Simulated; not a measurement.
**CoO: exchange against the Hubbard U, a fit and a prediction**

How does one exchange coupling of CoO follow the Hubbard U? One row of the series is withheld as a test of the fit.

Main program and level: unnamed code; PBEsol with U = 3.5 eV on Co d; plane-wave spin-polarised DFT, collinear, default PAW files, exchange couplings from one run's states.

### Step 1. Set-up

The structure is trigonal, space group R-3m (No. 166). The conventional cell has a = 3.011 Å, b = 3.011 Å, c = 7.320 Å, α = 90.00°, β = 90.00°, γ = 120.00°. Co has 6 O at 2.12 Å nearest. O has 6 Co at 2.12 Å nearest. Farther neighbours and most contacts between anions are not listed.

As a file:

```cif
data_structure
_symmetry_space_group_name_H-M 'P 1'
_symmetry_Int_Tables_number 1
_cell_length_a 5.9917
_cell_length_b 5.1802
_cell_length_c 5.1802
_cell_angle_alpha 33.790
_cell_angle_beta 30.167
_cell_angle_gamma 30.167
_cell_volume 38.31
loop_
_atom_site_label
_atom_site_type_symbol
_atom_site_fract_x
_atom_site_fract_y
_atom_site_fract_z
_atom_site_occupancy
Co1 Co 0.00000 0.00000 0.00000 1
Co2 Co 0.50000 0.00000 0.00000 1
O3 O 0.75000 0.50000 0.50000 1
O4 O 0.25000 0.50000 0.50000 1
```

### Step 2. The reference run

Input file input.yaml:

```yaml
crystal:
  lattice:
    - [3.010939089, 1.7383664936, 4.8798538124]
    - [0.0, 1.7383664936, 4.8798538124]
    - [1.5054695445, -0.8691832468, 4.8798538124]
  atoms:
    - { symbol: Co, position: [0.0, 0.0, 0.0], spin: 2.5 }
    - { symbol: Co, position: [0.5, 0.0, 0.0], spin: -2.5 }
    - { symbol: O, position: [0.75, 0.5, 0.5] }
    - { symbol: O, position: [0.25, 0.5, 0.5] }
magnetization:
  spin_polarized: true
kpoints:
  mp_grid: { grid: [5, 10, 10] }
  band_path:
    path:
      - [0.0, 0.0, 0.0]
      - [0.5, 0.5, 0.5]
      - [0.5, 0.187817029, 0.812182971]
      - [0.1243659421, -0.187817029, 0.5]
      - [0.5, 0.0, 0.5]
      - [0.0, 0.0, 0.0]
      - [0.0, -0.3439085145, 0.3439085145]
    npoints: 11
hamiltonian:
  xc: pbesol
  hubbard:
    sites: [{ species: Co, l: d, u_eff: 3.5, starting_ns: occupation_matrices }]
    projectors: ortho-atomic
scf:
  occupations: { method: fermi_dirac, width: 0.05 }
  lower_state_search: "off"
output:
  write_bands: true
  eigenstates:
    nscf_kmesh: { grid: [5, 10, 10] }
    top_band: c34
    exchange_couplings: { magnetic: [{ species: Co }] }
checkpoint:
  read: ground.run
```

Command:

```bash
$ dft run input.yaml --threads 4 --pin off --max-ram 8192MiB --backend cpu --events-out ev --progress --plain --runs-dir out
```

Numbers of over 12 decimals in the logs are rounded to 6 here.

Log:

```text
[...]
k-point 1 ↑: bands = [... 19 lower, 11.3888, 11.5322, 12.0625, 12.1691, 15.3545, 15.8541, 16.4616, 16.5283, ... 4 higher]
  k-point 2 ↑: bands = [... 19 lower, 11.4363, 11.5491, 12.3056, 12.6278, 15.3949, 16.3455, 16.3662, 17.2232, ... 4 higher]
  k-point 140 ↓: bands = [... 19 lower, 11.7478, 11.8491, 12.1097, 12.5729, 15.5809, 16.3963, 16.4569, 20.7407, ... 4 higher]
Occupation matrices written to <dir>
[key lines of the parts left out:]
SCF converged after 17 iterations
Magnetization: 0.0000 μB (23.0000 up, 23.0000 down)
Free energy (F): -11302.929273 eV
Fermi energy:    14.030427 eV
```

Wall time 5.3 min (4 threads of Arm Neoverse V1, shared host); peak memory 1.1 GiB.

The state is antiferromagnetic, the couplings are taken by the formula for constrained moments, and E = −Σ J_ij e_i·e_j over ordered pairs of unit vectors. The series follows the Co–Co pairs at 4.25 Å that are the strongest in this run. The other runs read the same saved state with another U_eff and converge it again.

### Step 3. The series

| U (eV) | J (meV) | mean-field temperature (K) | largest moment (μB) | cheapest rotation on the mesh | gap |
| --- | --- | --- | --- | --- | --- |
| 0 | -13.47 | 684 | 2.36 | negative | none |
| 2.1 | ? | ? | ? | ? | ? |
| 3.5 | -7.699 | 423 | 2.52 | not negative | open |
| 4.9 | -6.224 | 341 | 2.56 | not negative | open |

The cheapest rotation is the lowest energy of a small turn of the moments; a negative one marks a state that is not the lowest by its couplings. Wanted: J at U = 2.1 eV.

### Step 4. The fit

As a first guess: antiferromagnetic exchange by virtual hops, direct or through an anion, goes as t²/(U + Δ) in its simplest form, with a hopping t and an offset Δ that U does not change. Then 1/|J| is a straight line in U: 1/|J| = a + b U.

| x = U | y = 1/\|J\| | x − x̄ | y − ȳ | fit |
| --- | --- | --- | --- | --- |
| 0 | 0.07424 | -2.80 | -0.0474 | 0.07315 |
| 3.5 | 0.1299 | 0.700 | 0.00829 | 0.1337 |
| 4.9 | 0.1607 | 2.1 | 0.0391 | 0.1579 |

With x̄ = 2.800 and ȳ = 0.1216, least squares gives b = Σ(x − x̄)(y − ȳ)/Σ(x − x̄)² = 0.01730 and a = ȳ − b x̄ = 0.07315. At x = 2.1 the line gives y = 0.1095, so J = -9.13 meV.

### Step 5. Summary of results

| Quantity | Value |
| --- | --- |
| J predicted by the fit | -9.13 meV |
| J of the withheld run | -9.27 meV |
| mean-field temperature of the withheld run | 517 K |
| largest moment of the withheld run | 2.46 μB |
| its cheapest rotation and gap | not negative, open |

What this shows: The fit predicts -9.13 meV, and the withheld run gave -9.27 meV: a miss of 1.5 %. The line holds the rows used within 3 % of J. No offset Δ is read from this fit. In 1 of the 4 runs the program gave no Tyablikov temperature (state not lowest). Where the cheapest rotation is negative the state is not the lowest by its own couplings, or nearly so, and the mean-field temperature can be that of another order; the fit is made on J alone.

What this leaves open: Temperatures are mean-field values for classical spins, which lie above the model's own transition. Against total energies, these couplings put the other orders at 12 meV («antiferro q=(0,0,1/2) +−», self-consistent 10), 88 meV («ferro +», self-consistent 104) and 106 meV («antiferro q=(0,1/2,1/2) +−», self-consistent 124) a magnetic atom above «antiferro q=(1/2,1/2,1/2) +−» (free energies at a smearing of 0.05 eV; pairs out to 9.5 Å, the last 1 Å of which moves the sums by up to 0.19 meV; q in fractions of the reciprocal vectors of the smallest cell). The cell is a computed entry of a database, at its computed volume; whether it is the phase that this substance takes at low temperature was not checked, so the results belong to this structure alone. The program's own search for lower states was off in the run that this rests on.

[Logs and program files are shortened in this print: banners, set-up blocks, solver, clock and traceback lines can be left out without a mark of their own.]

[Logs are printed without paths, hosts, clocks, repeated set-up lines and the standing remarks that a program may print on its own settings, such as how far it seeks lower states.]

[Hosts, paths, dates, database ids (printed as entryN), source tags and the programs' standing remarks are cut or masked in the printed files.]

[Where a cell is said to come from a database of computed structures, the database is the Materials Project.]
